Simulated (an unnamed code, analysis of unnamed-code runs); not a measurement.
# B_i (6-fold void) in BP (F-43m), charge +1, part 2 of 2

Wanted: the geometry of B_i (6-fold void) at charge +1 in BP (F-43m), and the states that it brings. We take a cell of 54 host atoms with 1 B put in.

unnamed code; plane-wave PAW DFT, PBE; relaxation and single points of a defect supercell at fixed charge in a uniform background.

So far: Set-up; Relaxing the atoms, PBE.

### Step 3. Single point on the relaxed structure

Level of this step: plane-wave PAW DFT, PBE; single point of a charged defect supercell on the structure relaxed with PBE; PAW set soft_1 (unnamed code).

The relaxed structure is kept and the sampling changed to a 2×2×2 shifted mesh. This run also reports how far each state near the gap is spread.

The sampling is now a 2×2×2 shifted mesh.

qp1.point/input.yaml

```yaml
crystal:
  checkpoint: "../qp1.relax_smeared.run"
  host: checkpoint
total_charge: 1
basis:
  ecutwfc: 420
  xc_grid: 2
hamiltonian:
  xc: pbe
  pseudopotentials: { kind: paw, paw: { folder: soft_1 } }
kpoints:
  mp_grid: { grid: [2, 2, 2], shift: [0.5, 0.5, 0.5] }
scf:
  occupations: { method: fermi_dirac, width: 0.01 }
  max_iter: 80
output:
  forces: true
  eigenvalues: true
  charged_corrections:
    epsilon: 9.31
    static_epsilon: 9.42
    defect_position: [0.791667, 0.125, 0.291667]
  eigenstates: { localisation: true }
  populations: true
  band_densities: [{ bands: [v1, v1] }, { bands: [c1, c1] }]
  write_density: true
  write_potential: true
  volumetric_format: npy
checkpoint:
  read: "../qp1.relax_smeared.run"
  write: "../qp1.point.run"
  compress: false
  write_wavefunctions: false
  write_every: 100000
```

Command:

```console
dft run input.yaml --threads 4 --pin off --max-ram 7536MiB --backend cpu --events-out ev --progress --plain --runs-dir out
```

Numbers of over 12 decimals in the logs are rounded to 6 here.

Log:

```text
[...]
Warning: the atoms were moved onto the symmetric positions of the space group found under crystal.symmetry.tolerance 1.0e-5 (fractional; [...]
Warning: at least one further symmetry operation maps every atom of the structure, as the run holds it, onto an atom to within 3.59e-5 (fractional), and is not used: no operation is sought that the atoms, as the run holds them, miss by more than 2.00e-5, [...]
Warning: crystal.symmetry: narrowed to the stabiliser of the k-point mesh — unitary ops 2 → 1; [...]
Warning: checkpoint.read: the run can stay near the saved state's solution: 54 site(s) moved relative to the saved geometry (max |Δs| = 9.654e-6 fractional); [...]
crystal.checkpoint: the structure is that of <dir>, a `relax` run, at its step 26: its result, under pbe at a charge of 1 e; 55 atoms read, 0 with a starting moment; crystal.structure_sha256 for this input is
[...]
Crystal: 55 atoms, lattice volume = 635.029 Å³
Basis set: ecut = 420 eV, 12339 PW (Γ), exchange–correlation on 144×144×144 points (8 copies of the dense FFT grid, shifted against one another)
Bands: 164, of which v1, the nominal top of the filled ones, is band 109 counted from 1 (108 counted from 0)
Symmetry: 1 space group operations
k-points: 4 of 8 (time reversal used)
[...]
iter 1 solved again at ethr=2.31e-4 eV; its pass at ethr=3.10e-3 eV (dr2=5.04e-1 eV) is discarded
[...]
SCF iter   7: F=-24795.660765 eV  HF=-24795.660765 eV  |F-HF|=4.21e-8  |Δ(HF+E_count)|=   2.55e-6  Δρ=2.88e-6  dr2=6.49e-8  ethr=4.59e-11  ⟨swp⟩=15.8  Hψ=5311  notcnv=0
SCF 1 converged in 7 iterations: F = -24795.660765 eV  dr2 = 6.49e-8
[...]
SCF converged after 7 iterations
Free energy (F): -24795.660765 eV
[...]
Internal energy: -24795.660765 eV  (E = F + TS)
E sigma→0 (E₀):  -24795.660765 eV
Fermi energy:    10.174202 eV
[...]
--- Forces (eV/Å), atoms counted from 1 ---
  atom   1  B      0.06671908    -0.01338481     0.07954903
  atom   2  P     -0.11656070     0.01890295    -0.03428641
  atom   3  B     -0.52320755     0.82341593     0.57244843
  [... 16 atoms left out ...]
  atom  20  P     -0.07527815    -0.51628484    -0.00447639
  [... 1 atom left out ...]
  atom  22  P      0.42670560    -0.13490368     0.02734224
  [... 15 atoms left out ...]
  atom  38  P     -0.09593055    -0.09613864     0.50310799
  atom  39  B     -0.45484918    -0.45623657    -0.74458948
  [... 1 atom left out ...]
  atom  41  B      0.31336553     0.31326778    -0.28622832
  atom  42  P     -0.03132460    -0.03086979     0.02313948
  [... 2 atoms left out ...]
  atom  45  B      0.82281263    -0.52332500     0.57119944
  [... 4 atoms left out ...]
  atom  50  P     -0.51569749    -0.07409431    -0.00586049
  [... 4 atoms left out ...]
  atom  55  B      0.06756119     0.06656995    -0.03244507
  max |Σ_I F_I| component: 1.85e-5 eV/Å
--- Charged-cell corrections in eV (Makov–Payne, q = +1.000 e, ε = 9.310 of the electrons, 9.420 with the ions) ---
[...]
E_corr1          = +0.259865  (monopole, q²α_M/2εL)
  F Makov-Payne    = n/a  (the rows are of the electrons' constant alone; dft place-levels tells what screens the charge)
[...]
--- Band table (eV) ---
[...]
[... further k-points left out ...]
--- Löwdin populations: 55 sites ---
  site symbol       q [e]
     0      B      3.6289
     1      P      4.2823
     2      B      3.5833
  [... 16 atoms left out ...]
    19      P      4.1764
  [... 1 atom left out ...]
    21      P      4.2369
  [... 15 atoms left out ...]
    37      P      4.1708
    38      B      3.5778
  [... 1 atom left out ...]
    40      B      3.6256
    41      P      4.3032
  [... 2 atoms left out ...]
    44      B      3.5833
  [... 4 atoms left out ...]
    49      P      4.1763
  [... 4 atoms left out ...]
    54      B      3.0676
  spilling = 0.008310 (of n_electrons = 218.000000)
--- Band densities, each state counted as filled ---
  window                                       electrons  max residual (eV)  cut levels
  bands: [v1, v1]                               2.000000             3.5e-9           0
  bands: [c1, c1]                               2.000000             1.3e-4           0
```

It took 40 s on 4 threads of Arm Neoverse V1, shared host; peak memory 2.1 GiB; 2.5 min of CPU time.

The column dr2 measures how far the density is from self-consistency, as an energy; F and HF (Harris–Foulkes) agree once it is small.

Under PBE at a 2×2×2 shifted mesh the largest force component on this structure is 0.82 eV/Å, so it isn't at rest in these settings.

States next to the filling edge at the first k-point, on the run's own zero (eigenstates.tsv). The participation number counts the atoms that a state is spread over, of 55; bands count from 0.

```tsv
spin	band	energy (eV)	occupation	participation	largest share on	share
both	103	8.131	2.00	52.4	B41	0.03
both	104	8.136	2.00	51.0	B25	0.03
both	105	8.293	2.00	53.4	B39	0.03
both	106	8.964	2.00	49.6	B55	0.05
both	107	9.045	2.00	53.3	B35	0.02
both	108	9.201	2.00	22.0	B55	0.15
both	109	10.537	0.00	23.9	B55	0.13
both	110	10.732	0.00	34.9	B55	0.08
both	111	10.782	0.00	45.2	P38	0.07
both	112	11.064	0.00	51.5	B55	0.03
both	113	11.136	0.00	48.1	B55	0.05
```

Under PBE at the first k-point of a 2×2×2 shifted mesh, the highest filled state is spread over 22 of 55 atoms, and the lowest empty one, 1.34 eV above it, is spread over 24 of 55 atoms.

Löwdin populations of the atoms near the centre, and their excess over far atoms of the same element, which can also hold differences between inequivalent host sites (the log counts sites from 0):

```tsv
atom	distance from the centre (Å)	electrons	excess
B55	0.70	3.068	-0.555
B45	1.78	3.583	-0.039
B3	1.79	3.583	-0.039
B39	1.79	3.578	-0.045
P38	1.95	4.171	-0.117
P20	1.95	4.176	-0.112
P50	1.96	4.176	-0.112
B41	2.93	3.626	0.003
```

Smooth density of the highest filled band in the ab plane at fractional z = 0.292, through the centre, with atoms of P and B within 0.45 Å of it.

Ten steps, logarithmic in the rise over the least value, from '0' (0.04 × 1e-2 Å⁻³) to '9' (4.51 × 1e-2 Å⁻³), each cell a mean:
```
556899854334578997666676676
644799864444457999656788788
642689854444454689753578777
420368864555555468752145544
311235654455555446653001234
643223333455555444543101356
765321123455555433443211357
665322111244455443332222345
333332210133344444431123333
222233221123566666532122333
222234322112578988642222233
221234433212468999753122333
221123333322236788753112333
221112223443212467653101343
432122223665212345665420356
753222223676425665567764257
764333333576536786445787546
554333333345435787433578644
222233233222136776456556775
510122223211036886468865688
741011222221004786468986468
753222221222211466457887536
665454332244454456545776534
566777644344577766654443344
```
Columns run along a (9.6 Å), rows up along b (9.6 Å). Atoms in or near the plane, at fractional coordinates: P at (0.25, 0.25), B at (0.99, 0.00), P at (0.25, 0.58), B at (0.00, 0.33), P at (0.26, 0.91), B at (0.00, 0.66), P at (0.58, 0.25), B at (0.33, 0.00), P at (0.58, 0.59), B at (0.33, 0.33), P at (0.58, 0.91), B at (0.33, 0.67), P at (0.92, 0.25), B at (0.67, 0.00) and more.

Smooth density of the lowest empty band in the ab plane at fractional z = 0.292, through the centre, with atoms of P and B within 0.45 Å of it.

Ten steps, logarithmic in the rise over the least value, from '0' (0.000 Å⁻³) to '9' (0.085 Å⁻³), each cell a mean:
```
654356533443246655676542345
654356542343225776456776566
653246532344323566424677666
543124541233332355421456644
443212331123333213321234444
654210111123334332222123456
775320000112233444332212357
665421000011122334332211235
333211111001122223221111123
222233221001344443210001233
333345421000245665421012223
333445521110124566531123322
233344421332112344321012332
333333312454322333321012344
443333323565444555543322345
543333323577545666544444245
554322333477545765543455434
344331222355545664455235533
323333211123456752467533454
421222110112357763578864355
431011101111235774589986424
431011001222113566579998643
442122112332211367667887654
553344322333244446665555445
```
Columns run along a (9.6 Å), rows up along b (9.6 Å). Atoms in or near the plane, at fractional coordinates: P at (0.25, 0.25), B at (0.99, 0.00), P at (0.25, 0.58), B at (0.00, 0.33), P at (0.26, 0.91), B at (0.00, 0.66), P at (0.58, 0.25), B at (0.33, 0.00), P at (0.58, 0.59), B at (0.33, 0.33), P at (0.58, 0.91), B at (0.33, 0.67), P at (0.92, 0.25), B at (0.67, 0.00) and more.

Valence density in the ab plane at fractional z = 0.292, through the centre, with atoms of P and B within 0.45 Å of it. It is the smooth field of the valence electrons, not physical close to the nuclei.

Values in e/Å³, 13 rows by 16 columns, each cell a mean:
```
0.61 0.54 0.66 0.63 0.80 0.74 0.66 0.80 0.70 0.64 0.63 0.56 0.69 0.78 0.66 0.80
0.42 0.22 0.36 0.58 0.61 0.58 0.29 0.36 0.58 0.57 0.60 0.28 0.25 0.53 0.56 0.67
0.46 0.13 0.11 0.35 0.77 0.64 0.22 0.11 0.26 0.68 0.75 0.30 0.10 0.16 0.52 0.83
0.65 0.37 0.22 0.28 0.57 0.71 0.49 0.27 0.26 0.48 0.72 0.56 0.30 0.22 0.35 0.67
0.69 0.75 0.73 0.62 0.78 0.73 0.72 0.77 0.65 0.74 0.78 0.69 0.75 0.69 0.65 0.81
0.50 0.38 0.62 0.56 0.61 0.60 0.37 0.50 0.64 0.54 0.68 0.40 0.42 0.67 0.48 0.70
0.42 0.14 0.17 0.48 0.80 0.57 0.19 0.12 0.31 0.62 0.60 0.25 0.11 0.24 0.61 0.80
0.61 0.26 0.14 0.25 0.62 0.70 0.35 0.15 0.17 0.39 0.61 0.40 0.17 0.15 0.34 0.72
0.68 0.69 0.56 0.53 0.70 0.71 0.70 0.61 0.52 0.60 0.69 0.66 0.60 0.53 0.58 0.73
0.58 0.53 0.76 0.58 0.71 0.67 0.50 0.70 0.68 0.62 0.75 0.62 0.66 0.77 0.55 0.79
0.41 0.17 0.27 0.56 0.72 0.54 0.21 0.21 0.48 0.69 0.69 0.48 0.45 0.52 0.66 0.73
0.49 0.16 0.10 0.27 0.69 0.67 0.26 0.10 0.17 0.51 0.74 0.54 0.43 0.43 0.55 0.76
0.64 0.44 0.31 0.37 0.60 0.69 0.60 0.40 0.32 0.42 0.64 0.66 0.59 0.51 0.57 0.69
```
Columns run along a (9.6 Å), rows up along b (9.6 Å). Atoms in or near the plane, at fractional coordinates: P at (0.25, 0.25), B at (0.99, 0.00), P at (0.25, 0.58), B at (0.00, 0.33), P at (0.26, 0.91), B at (0.00, 0.66), P at (0.58, 0.25), B at (0.33, 0.00), P at (0.58, 0.59), B at (0.33, 0.33), P at (0.58, 0.91), B at (0.33, 0.67), P at (0.92, 0.25), B at (0.67, 0.00) and more.

From the caveats of place-levels on the PBE run of this state at a 2×2×2 shifted mesh, each cut to its opening words:

- charge +1: it parts from the run at its places by a charge that spreads by about 2.2 Å along one vector (1.4 Å or more is wide), by its potential at epsilon 9.31, taken [...]
- charge +1: its alignment with the host at atomic sites is doubtful: the mean over the far sites moves by -0.0544 eV from their farther parts to their nearer, more than [...]
- charge +1: the host's ions (past the first shell or, of a walk that freed a part, those that it held) aren't shown at rest: they stand up to 0.060 Å off their sites, 8.59 [...]

### Step 4. Results

```
charge                                                                 : +1
total moment                                                           : none, the run has no spin polarisation
energy gained in the first finished relaxation of this state as set up : 2.12 eV, from the start as set up
largest displacement from the places given at the start                : 0.70 Å
neighbours of B55                                                      : B 1.79, B 1.79, B 1.79, P 2.20, P 2.20, P 2.20, B 2.22 Å
highest filled state at the first k-point                              : spread over 22 of 55 atoms
lowest empty state at the first k-point                                : 1.34 eV above it, spread over 24 of 55 atoms
```

What this shows: At charge +1 the cell relaxes by 2.12 eV from its start (a figure that depends in part on that start) in its first finished relaxation; after the last one (PBE) atoms stand up to 0.70 Å from the places given at the start; at the first k-point the highest filled state is spread over 22 of 55 atoms and the lowest empty one lies 1.34 eV above it. place-levels (PBE) holds charge +1 at 0 μB, and puts (+1/0) at 0.64 eV above the valence top, with a gap of 1.25 eV. The energy fell by 2.118 eV from the randomly displaced start; against the sites as typed, B55 ends farthest off, by 0.70 Å, once the mean shift is taken out. B55 ends 0.70 Å from where it was put, so the defect's name tells the start alone. Against a neutral run at the same places, place-levels reads the difference in charge as wide (2.16 Å where it is widest against the cell, wide from 1.36 Å); the carrier so read can be that of either run. Limits: PBE makes the gap too small and tends to spread out bound carriers; force components of up to 0.82 eV/Å remain in a run at the final settings.

[Logs are printed without paths, hosts, clocks, repeated set-up lines and the standing remarks that a program may print on its own settings, such as how far it seeks lower states.]

[Hosts, paths, dates, database ids (printed as entryN), source tags and the programs' standing remarks are cut or masked in the printed files.]

[A defect's name tells the site on which it was built; relaxed atoms can leave that site.]

[For some hosts the program warned that the k-mesh of the response run may be too coarse for force constants and the static dielectric constant; such warnings are not shown here.]
